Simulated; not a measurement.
# Calculated records

```
! title: CaCd (Pm-3m): from the cell to its phonons
! method: DFT PBEsol, scalar-relativistic, plane waves, PAW; PAW set soft_1
! program: unnamed code
! settings of one run: cutoff 420 eV, 12×12×12 k-mesh, 4×4×4 q-mesh, Methfessel-Paxton occupations, smearing width 0.2 eV, PAW set soft 1
! cost: 2 runs, 6.4 min in all on 4 threads of Arm Neoverse V2, shared host (the runs of this entry)
! notes: With no gap, or one that is small against the smearing, the frequencies hang on the k mesh and the smearing, most of all near Kohn anomalies. The PAW files were made for PBE and serve the other functionals too. These are harmonic frequencies at zero temperature: anharmonic shifts, linewidths and thermal expansion are left out.
! space group (within 0.01 Å): Pm-3m
! volume per atom: 26.8 Å³
! electronic character: no gap on this mesh
! highest optical mode at the zone centre (no LO-TO term): 150 cm⁻¹
! lowest optical zone-centre mode: 150 cm⁻¹
! lowest mode on the q mesh (acoustic modes at Γ apart): 33.6 cm⁻¹
! highest frequency on the path or at a solved wavevector: 182 cm⁻¹
! zero-point energy per atom: 20.2 meV
! heat capacity at 300 K: 24.3 J/(mol atoms K)
! vibrational entropy at 300 K: 44.7 J/(mol atoms K)
! Debye temperature (second moment): 223 K
! imaginary modes on the 4×4×4 q mesh: none
CELL_PARAMETERS angstrom
3.76960 0.00000 0.00000
0.00000 3.76960 0.00000
0.00000 0.00000 3.76960
ATOMIC_POSITIONS crystal
Ca 0.00000 0.00000 0.00000
Cd 0.50000 0.50000 0.50000
```

[Logs are printed without paths, hosts, clocks, repeated set-up lines and the standing remarks that a program may print on its own settings, such as how far it seeks lower states.]

[Hosts, paths, dates, database ids (printed as entryN), source tags and the programs' standing remarks are cut or masked in the printed files.]
